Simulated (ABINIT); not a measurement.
# Excitons of AlN (F-43m) on ever denser meshes

How far does the k mesh set the exciton binding of AlN (F-43m)?

Main program and level: ABINIT 10.8.3; PBE and many-body steps on it, plane waves.

### 1. The structure

The structure is cubic, space group F-43m (No. 216). Conventional cell: a = 4.368 Å, b = 4.368 Å, c = 4.368 Å, α = 90.00°, β = 90.00°, γ = 90.00°. Nearest to Al lie 4 N at 1.89 Å. N has 4 Al at 1.89 Å nearest. Farther neighbours and most contacts between anions are not listed.

Structure file:

```cif
data_structure
_symmetry_space_group_name_H-M 'F-43m'
_symmetry_Int_Tables_number 216
_cell_length_a 4.3680
_cell_length_b 4.3680
_cell_length_c 4.3680
_cell_angle_alpha 90.000
_cell_angle_beta 90.000
_cell_angle_gamma 90.000
_cell_volume 83.34
loop_
_atom_site_label
_atom_site_type_symbol
_atom_site_symmetry_multiplicity
_atom_site_Wyckoff_symbol
_atom_site_fract_x
_atom_site_fract_y
_atom_site_fract_z
_atom_site_occupancy
Al1 Al 4 a 0.00000 0.00000 0.00000 1
N1 N 4 c 0.25000 0.25000 0.25000 1
```

The cell and positions are those that the Materials Project relaxed with its own functionals (PBE, PBE+U or r2SCAN), kept fixed. This is not the form that AlN usually takes at ambient conditions.

### 2. Empty states on the mesh, 8×8×8 mesh, 126 bands

This step: ABINIT 10.8.3; DFT, PBE, plane waves, norm-conserving pseudopotentials.

The sums over transitions need many empty states on a uniform mesh; this step solves for them.

File run.abi:

```
acell 3*1.0 Angstrom
rprim 
  -0.000000000000 2.183993559600 2.183993559600
  2.183993559600 -0.000000000000 2.183993559600
  2.183993559600 2.183993559600 -0.000000000000
ntypat 2
znucl 13 7
natom 2
typat 1 2
xred 
  0.000000000000 0.000000000000 0.000000000000
  0.750000000000 0.750000000000 0.750000000000
pp_dirpath "pseudos"
pseudos "Al.upf, N.upf"
ecut 36
ngkpt 8 8 8
nshiftk 1
shiftk 0 0 0
kptopt 1
chksymbreak 0
irdden 1
istwfk *1
nband 126
prtvol 0
optdriver 6
gwr_task "HDIAGO"
paral_kgb 0
occopt 1
indata_prefix "in"
outdata_prefix "out"
tmpdata_prefix "tmp"
```

Launch:

```console
OMP_NUM_THREADS=1 mpirun -n 4 abinit run.abi > log
```

The program printed:

```text
.Version 10.8.3 of ABINIT. v10.8.2 released Aug 2026.

 Symmetries : space group F-4 3 m (#216); Bravais cF (face-center cubic)
[... echo of the input left out ...]
== DATASET  1 ==================================================================
-   mpi_nproc: 4, omp_nthreads: 1 (-1 if OMP is not activated)

--- !DatasetInfo
iteration_state: {dtset: 1, }
dimensions: {natom: 2, nkpt: 29, mband: 126, nsppol: 1, nspinor: 1, nspden: 1, mpw: 1475, }
cutoff_energies: {ecut:  36.0, pawecutdg:  -1.0, }
[...]
Indirect band gap semiconductor
 Fundamental gap:     3.325 (eV)
   VBM:     5.159 (eV) at k: [ 0.0000E+00,  0.0000E+00,  0.0000E+00]
   CBM:     8.483 (eV) at k: [ 5.0000E-01,  5.0000E-01,  0.0000E+00]
 Direct gap:         4.192 (eV) at k: [ 0.0000E+00,  0.0000E+00,  0.0000E+00]

== END DATASET(S) ==============================================================
================================================================================

 -outvars: echo values of variables after computation  --------
           etotal      0.0000000000E+00
            nband         126
             nkpt          29
          spgroup         216
 [... the other variables as echoed above ...]

 Calculation completed.
```

Elapsed: 23 s, on 4 MPI ranks of Arm Neoverse V1, shared host; peak memory 0.7 GiB.

This step gave:

```yaml
gap: 3.325 eV
k_of_the_valence_top: 0, 0, 0
k_of_the_conduction_bottom: 0.5, 0.5, 0
least_direct_gap: 4.192 eV
k_points_computed: 29
lowest_point_of_the_top_converged_band_above_the_valence_top: 159.9719 eV
```

On this mesh the gap is 3.325 eV.

The density comes from a self-consistent run that is not shown.

### 3. Screening, 8×8×8 mesh, 118 bands, screening to 239.5 eV

The RPA dielectric matrix is built and inverted for each q.

This step: RPA screening on PBE, plane waves, norm-conserving pseudopotentials.

Edit run.abi of step 2 so:

```diff
@@ -20,10 +20,11 @@
 chksymbreak 0
-irdden 1
 istwfk *1
-nband 126
-prtvol 0
-optdriver 6
-gwr_task "HDIAGO"
-paral_kgb 0
 occopt 1
+irdwfk 1
+optdriver 3
+nband 118
+ecuteps 8.8
+inclvkb 2
+awtr 1
+symchi 1
 indata_prefix "in"
```

The program printed:

```text
.Version 10.8.3 of ABINIT. v10.8.2 released Aug 2026.

 Symmetries : space group F-4 3 m (#216); Bravais cF (face-center cubic)
[... echo of the input left out ...]
== DATASET  1 ==================================================================
-   mpi_nproc: 4, omp_nthreads: 1 (-1 if OMP is not activated)

--- !DatasetInfo
iteration_state: {dtset: 1, }
dimensions: {natom: 2, nkpt: 29, mband: 118, nsppol: 1, nspinor: 1, nspden: 1, mpw: 1475, }
cutoff_energies: {ecut:  36.0, pawecutdg:  -1.0, }
[...]
--------------------------------------------------------------------------------
[... chi0 elements left out ...]
 For q-point:  0.000010 0.000020 0.000030
  dielectric constant =   4.2707
  dielectric constant without local fields =   4.7097

  Average fulfillment of the sum rule on Im[epsilon] for q-point    1 :     91.15  [%]
[... wings left out ...]
  q-point number  2        q = ( 0.125000, 0.000000, 0.000000) [r.l.u.]
--------------------------------------------------------------------------------
[... chi0 elements left out ...]
  Average fulfillment of the sum rule on Im[epsilon] for q-point    2 :     97.17  [%]

 [... 27 further q-points ...]
```

Run time: 3.7 min. Hardware: 4 MPI ranks; peak memory 1.3 GiB; 15 min of CPU time.

Numbers from this step:

* ε∞ with local fields, on this mesh, along the program's q direction: 4.271
* the same without local fields: 4.710
* plasma frequency: 23.01 eV
* plane waves in the screening matrix: 169

Local fields lower ε∞ by 9 %.

### 4. Self-energy, 8×8×8 mesh, 118 bands, screening to 239.5 eV

The self-energy is evaluated for the states that the input lists, and the levels follow from it, in one-shot runs by the linearised quasiparticle equation.

This step: G0W0 on PBE, plane waves, norm-conserving pseudopotentials.

Edit run.abi of step 3 so:

```diff
@@ -23,8 +23,17 @@
 irdwfk 1
-optdriver 3
+optdriver 4
 nband 118
+gwcalctyp 0
+ecutsigx 36
+symsigma 1
+nkptgw 2
+kptgw 
+  0.0000000000 0.0000000000 0.0000000000
+  0.5000000000 0.5000000000 0.0000000000
+bdgw 
+  2 8
+  3 6
 ecuteps 8.8
-inclvkb 2
-awtr 1
-symchi 1
+irdscr 1
+ppmodel 1
 indata_prefix "in"
```

The program printed:

```text
.Version 10.8.3 of ABINIT. v10.8.2 released Aug 2026.

 Symmetries : space group F-4 3 m (#216); Bravais cF (face-center cubic)
[... echo of the input left out ...]
== DATASET  1 ==================================================================
-   mpi_nproc: 4, omp_nthreads: 1 (-1 if OMP is not activated)

--- !DatasetInfo
iteration_state: {dtset: 1, }
dimensions: {natom: 2, nkpt: 29, mband: 118, nsppol: 1, nspinor: 1, nspden: 1, mpw: 1475, }
cutoff_energies: {ecut:  36.0, pawecutdg:  -1.0, }
[...]
Band     E0 <VxcDFT>   SigX SigC(E0)      Z dSigC/dE  Sig(E)    E-E0       E
[...]
5   8.483  -9.207  -5.053  -3.756   0.836  -0.196  -8.874   0.333   8.817
        6  13.810  -9.462  -4.398  -4.381   0.838  -0.193  -8.889   0.572  14.382

== END DATASET(S) ==============================================================
================================================================================

 -outvars: echo values of variables after computation  --------
           etotal      0.0000000000E+00
            nband         118
             nkpt          29
          spgroup         216
 [... the other variables as echoed above ...]

 Calculation completed.
```

Run time: 22 s. Hardware: 4 MPI ranks; peak memory 1.4 GiB.

This step gave:

```yaml
g0w0_gap_on_the_points_computed: 4.544 eV
starting_gap_on_the_mesh: 3.325 eV
k_of_the_valence_top: 0, 0, 0
k_of_the_conduction_bottom: 0.5, 0.5, 0
least_direct_g0w0_gap_on_the_computed_points: 5.594 eV
```

The gap on the mesh goes from 3.32 eV to 4.54 eV, a correction of +1.22 eV.

The gap opens by 1.219 eV; the next steps shift the empty bands rigidly by 1.219 eV. The least direct G0W0 gap is 5.594 eV, so this shift leaves the direct transitions −0.18 eV off.

### 5. Excitons

Light makes an electron and a hole together. The Bethe-Salpeter equation adds their screened attraction and their exchange, in a window of bands around the gap.

This step: Bethe-Salpeter equation on PBE with a scissors shift, plane waves, norm-conserving pseudopotentials.

Edit run.abi of step 4 so:

```diff
@@ -23,17 +23,17 @@
 irdwfk 1
-optdriver 4
-nband 118
-gwcalctyp 0
-ecutsigx 36
-symsigma 1
-nkptgw 2
-kptgw 
-  0.0000000000 0.0000000000 0.0000000000
-  0.5000000000 0.5000000000 0.0000000000
-bdgw 
-  2 8
-  3 6
-ecuteps 8.8
+optdriver 99
+bs_calctype 1
+mbpt_sciss 1.219 eV
+bs_loband 2
+nband 6
+bs_exchange_term 1
+bs_coulomb_term 11
+bs_coupling 0
+bs_algorithm 1
+bs_freq_mesh 0 11 0.1 eV
+zcut 0.15 eV
+ecuteps 4
+ecutwfn 18
+inclvkb 2
 irdscr 1
-ppmodel 1
 indata_prefix "in"
```

The program printed:

```text
.Version 10.8.3 of ABINIT. v10.8.2 released Aug 2026.

 Symmetries : space group F-4 3 m (#216); Bravais cF (face-center cubic)
[... echo of the input left out ...]
== DATASET  1 ==================================================================
-   mpi_nproc: 4, omp_nthreads: 1 (-1 if OMP is not activated)

--- !DatasetInfo
iteration_state: {dtset: 1, }
dimensions: {natom: 2, nkpt: 29, mband: 6, nsppol: 1, nspinor: 1, nspden: 1, mpw: 531, }
cutoff_energies: {ecut:  18.0, pawecutdg:  -1.0, }
electrons: {nelect:   8.00000000E+00, charge:   0.00000000E+00, occopt:   1.00000000E+00, tsmear:   1.00000000E-02, }

 Exciton: Calculation of dielectric properties by solving the Bethe-Salpeter equation
 in frequency domain and reciprocal space on a transitions basis set.
 Based on a program developed by L. Reining, V. Olevano, F. Sottile,
 S. Albrecht, and G. Onida. Incorporated in ABINIT by M. Giantomassi.

.Using double precision arithmetic ; gwpc =  8

[... cell and pseudopotentials left out ...]
--------------------------------------------------------------------------------

 ==== K-mesh for the wavefunctions ====
 Number of points in the irreducible wedge :    29
[... list of points left out ...]
 Together with 24 symmetry operations and time-reversal symmetry
 yields   512 points in the full Brillouin Zone.

 ==== Q-mesh for the screening function ====
 Number of points in the irreducible wedge :    29
[... list of points left out ...]
 Together with 24 symmetry operations and time-reversal symmetry
 yields   512 points in the full Brillouin Zone.

 vcoul_init : cutoff-mode = AUXILIARY_FUNCTION
 q-points for optical limit:   1
     1)      0.000010    0.000020    0.000030
 setmesh: FFT mesh size selected  =    15x   15x   15
          total number of points  =         3375

 ==== Fundamental parameters for the solution of the Bethe-Salpeter equation: ====
 Algorithm: Direct diagonalization.
 Dimension of the v, W matrices,  npweps  = 59
 Cutoff for the wavefunctions,    npwwfn  = 531
 Number of k-points in the IBZ,   nkibz   = 29
 Highest empty band included,     nband   = 6
 === Spin UP ===
 Number of resonant transitions          3072
 Lowest occupied state                   2
 Highest occupied state                  4
 Lowest unoccupied state                 5
 Highest unoccupied state                6
 Minimum frequency [eV]           Emin    =   0.00
 Maximum frequency [eV]           Emax    =  11.00
 Frequency step [eV]              dE      =   0.10
 Lorentzian broadening [eV]       eta     =   0.15
 RPA L0 with KS energies and KS wavefunctions
 Scissors operator energy [eV] =          1.22
 Local fields effects (v term) included
 Excitonic effects (W term) included
 Full W_GG' included
 W is read from an external SCR file
 Resonant-only calculation (Hermitian case)

 Calculating epsilon_Macro(q-->0,w), along the following directions:
 q = (  0.758472  0.000000  0.000000) [r.l.u.]
 q = (  0.000000  0.758472  0.000000) [r.l.u.]
 q = (  0.000000  0.000000  0.758472) [r.l.u.]
 q = (  0.000000  0.656856  0.656856) [r.l.u.]
 q = (  0.656856  0.000000  0.656856) [r.l.u.]
 q = (  0.656856  0.656856  0.000000) [r.l.u.]
 Number of electrons calculated from density =    7.9955; Expected =    8.0000
 average of density, n =  0.056867
 r_s =    1.6132
 omega_plasma =   23.0032 [eV]

. Writing resonant excitonic Hamiltonian on file out_BSR; file size=   0.07 [Gb].
 Direct diagonalization of the resonant excitonic Hamiltonian, Matrix size= 3072
. Using LAPACK sequential version.
 Excitonic eigenvalues in eV up to n=   32
   4.95712   4.95763   4.95803   5.84750   5.85093   5.85130   5.86118   5.87436
   5.87442   5.88100   5.88148   5.88223   5.96673   5.96710   5.96741   5.97231
   5.97234   6.01643   6.01675   6.01707   6.02122   6.02143   6.02188   6.02252
   6.02265   6.41612   6.42329   6.42755   6.43614   6.44092   6.44663   6.47238

 First excitonic eigenvalue=    4.96 [eV]
 Last  excitonic eigenvalue=   16.54 [eV]

 GW  direct gap       5.41  0.00 [eV]
 EXC direct gap       4.96  0.00 [eV]
 EXC binding energy   0.45  0.00 [eV]

 Excitonic eigenvalues up to the GW energy gap [eV]
  1 (  4.96  0.00)
  2 (  4.96  0.00)
  3 (  4.96  0.00)

 Macroscopic dielectric function:
 omega [eV] <KS_RPA_nlf>  <GW_RPA_nlf>  <BSE>
   0.0000   3.9830   0.0000   3.5795   0.0000   3.9671   0.0000
   0.1000   3.9836   0.0016   3.5798   0.0010   3.9676   0.0016
   0.2000   3.9852   0.0032   3.5808   0.0020   3.9692   0.0031
   0.3000   3.9879   0.0048   3.5825   0.0030   3.9718   0.0047
   0.4000   3.9916   0.0065   3.5848   0.0040   3.9754   0.0063
   0.5000   3.9965   0.0081   3.5877   0.0050   3.9802   0.0079
   0.6000   4.0024   0.0098   3.5914   0.0060   3.9859   0.0095
   0.7000   4.0095   0.0115   3.5957   0.0070   3.9928   0.0112
   0.8000   4.0177   0.0132   3.6007   0.0080   4.0008   0.0128
   0.9000   4.0271   0.0150   3.6064   0.0091   4.0099   0.0146

 Writing KS-RPA macroscopic dielectric function without local fields to file: out_RPA_NLF_MDF
 Writing GW-RPA macroscopic dielectric function without local fields to file: out_GW_NLF_MDF
 Writing EXC Macroscopic dielectric function to file: out_EXC_MDF

== END DATASET(S) ==============================================================
================================================================================

 -outvars: echo values of variables after computation  --------
           etotal      0.0000000000E+00
            nband           6
             nkpt          29
          spgroup         216
 [... the other variables as echoed above ...]

 Calculation completed.
```

Run time: 2.5 min. Hardware: 4 MPI ranks; peak memory 0.45 GiB.

Numbers from this step:

```yaml
direct_gap_of_the_transition_levels: 5.411 eV
transitions_in_the_window: 3072
first_strong_exciton_over_a_fiftieth_of_the_strongest_listed: 4.957 eV
lowest_state: 4.957 eV
binding_of_the_lowest_state_below_the_direct_gap: 0.4541 eV
coulomb_term_of_one_mesh_cell: 0.4350 eV
```

The binding is 1.0 times the screened Coulomb term of one mesh cell (0.43 eV), so it is not shown settled.

The lowest state lies at 4.957 eV, 0.454 eV under the direct gap.

Lines within 3 meV are set at the lowest of them, and the highest group, which the list may cut short, is left out. Lines of the exciton spectrum (strongest = 100):

| position (eV) | lines merged | oscillator strength, relative |
| --- | --- | --- |
| 4.957 | 3 | 37 |
| 5.848 | 1 | 61 |
| 5.851 | 2 | 100 |
| 5.861 | 1 | 0.1 |
| 5.874 | 2 | 18 |
| 5.881 | 3 | 3.7 |
| 5.967 | 3 | 0.0 |

Mean over the three Cartesian directions of q; broadening 0.15 eV; transition window only. Limits: finite bands, cutoff and mesh; exciton not shown settled in the k mesh. The ε₂ by photon energy; read off at these points:

| photon energy (eV) | BSE | no electron-hole interaction | Kohn-Sham, no shift |
| --- | --- | --- | --- |
| 0.00 | 0 | 0 | 0 |
| 0.30 | 0.0047 | 0.003 | 0.0048 |
| 0.60 | 0.0096 | 0.006 | 0.0098 |
| 0.90 | 0.0146 | 0.0091 | 0.015 |
| 1.20 | 0.0200 | 0.0124 | 0.0206 |
| 1.50 | 0.026 | 0.0159 | 0.0268 |
| 1.80 | 0.0327 | 0.0197 | 0.0338 |
| 2.10 | 0.0404 | 0.0239 | 0.0421 |
| 2.40 | 0.0495 | 0.0286 | 0.0521 |
| 2.70 | 0.0606 | 0.034 | 0.0646 |
| 2.90 | 0.0695 | 0.0381 | 0.0752 |
| 3.20 | 0.086 | 0.0452 | 0.0965 |
| 3.50 | 0.108 | 0.0539 | 0.131 |
| 3.80 | 0.141 | 0.0648 | 0.211 |
| 4.10 | 0.194 | 0.0792 | 0.607 |
| 4.40 | 0.300 | 0.0996 | 0.475 |
| 4.70 | 0.666 | 0.133 | 0.552 |
| 5.00 | 1.85 | 0.206 | 1.65 |
| 5.30 | 1.06 | 0.560 | 2.55 |
| 5.60 | 2.51 | 0.497 | 3.20 |
| 5.90 | 7.80 | 0.535 | 3.83 |
| 6.20 | 3.99 | 1.50 | 2.86 |
| 6.40 | 8.57 | 3.14 | 3.53 |
| 6.50 | 8.20 | 2.71 | 4.80 |
| 6.80 | 4.72 | 2.93 | 8.31 |
| 7.10 | 6.26 | 4.18 | 7.96 |
| 7.30 | 10.6 | 2.62 | 5.17 |
| 7.40 | 9.36 | 2.85 | 6.02 |
| 7.70 | 5.40 | 4.57 | 8.01 |
| 8.00 | 4.56 | 7.91 | 6.29 |
| 8.20 | 6.69 | 9.61 | 5.53 |
| 8.30 | 7.90 | 8.29 | 6.12 |
| 8.50 | 5.41 | 5.18 | 5.01 |
| 8.80 | 3.87 | 8.39 | 3.44 |
| 9.10 | 4.42 | 7.19 | 4.37 |
| 9.40 | 2.42 | 5.41 | 4.47 |
| 9.70 | 3.34 | 5.32 | 3.65 |
| 10.00 | 4.79 | 3.37 | 3.48 |
| 10.30 | 3.49 | 4.25 | 4.83 |
| 10.60 | 3.75 | 4.66 | 7.18 |
| 10.90 | 4.27 | 3.62 | 3.99 |

### 6. Triplet (no exchange term)

Edit run.abi of step 5 so:

```diff
@@ -28,3 +28,3 @@
 nband 6
-bs_exchange_term 1
+bs_exchange_term 0
 bs_coulomb_term 11
@@ -32,3 +32,3 @@
 bs_algorithm 1
-bs_freq_mesh 0 11 0.1 eV
+bs_freq_mesh 0 9 0.05 eV
 zcut 0.15 eV
```

The program printed:

```text
.Version 10.8.3 of ABINIT. v10.8.2 released Aug 2026.

 Symmetries : space group F-4 3 m (#216); Bravais cF (face-center cubic)
[... echo of the input left out ...]
== DATASET  1 ==================================================================
-   mpi_nproc: 4, omp_nthreads: 1 (-1 if OMP is not activated)

--- !DatasetInfo
iteration_state: {dtset: 1, }
dimensions: {natom: 2, nkpt: 29, mband: 6, nsppol: 1, nspinor: 1, nspden: 1, mpw: 531, }
cutoff_energies: {ecut:  18.0, pawecutdg:  -1.0, }
electrons: {nelect:   8.00000000E+00, charge:   0.00000000E+00, occopt:   1.00000000E+00, tsmear:   1.00000000E-02, }

 Exciton: Calculation of dielectric properties by solving the Bethe-Salpeter equation
 in frequency domain and reciprocal space on a transitions basis set.
 Based on a program developed by L. Reining, V. Olevano, F. Sottile,
 S. Albrecht, and G. Onida. Incorporated in ABINIT by M. Giantomassi.

.Using double precision arithmetic ; gwpc =  8

[... cell and pseudopotentials left out ...]
--------------------------------------------------------------------------------

 ==== K-mesh for the wavefunctions ====
 Number of points in the irreducible wedge :    29
[... list of points left out ...]
 Together with 24 symmetry operations and time-reversal symmetry
 yields   512 points in the full Brillouin Zone.

 ==== Q-mesh for the screening function ====
 Number of points in the irreducible wedge :    29
[... list of points left out ...]
 Together with 24 symmetry operations and time-reversal symmetry
 yields   512 points in the full Brillouin Zone.

 vcoul_init : cutoff-mode = AUXILIARY_FUNCTION
 q-points for optical limit:   1
     1)      0.000010    0.000020    0.000030
 setmesh: FFT mesh size selected  =    15x   15x   15
[...]
q = (  0.656856  0.656856  0.000000) [r.l.u.]
 Number of electrons calculated from density =    7.9955; Expected =    8.0000
 average of density, n =  0.056867
 r_s =    1.6132
 omega_plasma =   23.0032 [eV]

. Writing resonant excitonic Hamiltonian on file out_BSR; file size=   0.07 [Gb].
 Direct diagonalization of the resonant excitonic Hamiltonian, Matrix size= 3072
. Using LAPACK sequential version.
 Excitonic eigenvalues in eV up to n=   32
   4.94353   4.94410   4.94448   5.79112   5.79606   5.79735   5.86014   5.86671
   5.86676   5.87239   5.87932   5.88078   5.96667   5.96700   5.96736   5.96846
   5.96859   6.01462   6.01494   6.01527   6.02119   6.02140   6.02184   6.02251
   6.02264   6.37863   6.38368   6.39012   6.43049   6.43633   6.44277   6.46531

 First excitonic eigenvalue=    4.94 [eV]
 Last  excitonic eigenvalue=   16.49 [eV]

 GW  direct gap       5.41  0.00 [eV]
 EXC direct gap       4.94  0.00 [eV]
 EXC binding energy   0.47  0.00 [eV]

 Excitonic eigenvalues up to the GW energy gap [eV]
  1 (  4.94  0.00)
  2 (  4.94  0.00)
  3 (  4.94  0.00)

 Macroscopic dielectric function:
 omega [eV] <KS_RPA_nlf>  <GW_RPA_nlf>  <BSE>
   0.0000   3.9830   0.0000   3.5795   0.0000   4.0787   0.0000
   0.0500   3.9832   0.0008   3.5796   0.0005   4.0788   0.0009
   0.1000   3.9836   0.0016   3.5798   0.0010   4.0793   0.0017
[...]
0.4000   3.9916   0.0065   3.5848   0.0040   4.0880   0.0070
   0.4500   3.9939   0.0073   3.5862   0.0045   4.0905   0.0079

 Writing KS-RPA macroscopic dielectric function without local fields to file: out_RPA_NLF_MDF
 Writing GW-RPA macroscopic dielectric function without local fields to file: out_GW_NLF_MDF
 Writing EXC Macroscopic dielectric function to file: out_EXC_MDF

== END DATASET(S) ==============================================================
================================================================================

 -outvars: echo values of variables after computation  --------
           etotal      0.0000000000E+00
            nband           6
             nkpt          29
          spgroup         216
 [... the other variables as echoed above ...]

 Calculation completed.
```

Wall time 2.6 min (4 MPI ranks); peak memory 0.45 GiB; 10 min of CPU time.

The lowest triplet lies at 4.944 eV; without spin-orbit coupling triplets are dark, so no spectrum is read.

(Part 1 of 3 ends here.)

[Paths, hosts, dates, memory and timing lines, banners, echoed tables and standing remarks are left out of the program output.]

[Logs are printed without paths, hosts, clocks, repeated set-up lines and the standing remarks that a program may print on its own settings, such as how far it seeks lower states.]

[Runs of the session that timed out or met a known fault of the program may be left out.]

[Hosts, paths, dates, database ids (printed as entryN), source tags and the programs' standing remarks are cut or masked in the printed files.]

[G0W0 gaps are taken among the corrected bands and points alone; a level outside them can change the order at an edge.]

[Where the unnamed code stands beside ABINIT at settings called matched, ABINIT's density can come from a denser mesh and the files from another edition; pairs whose starting gaps differed by over 0.03 eV were left out, so agreement reads better than it is.]
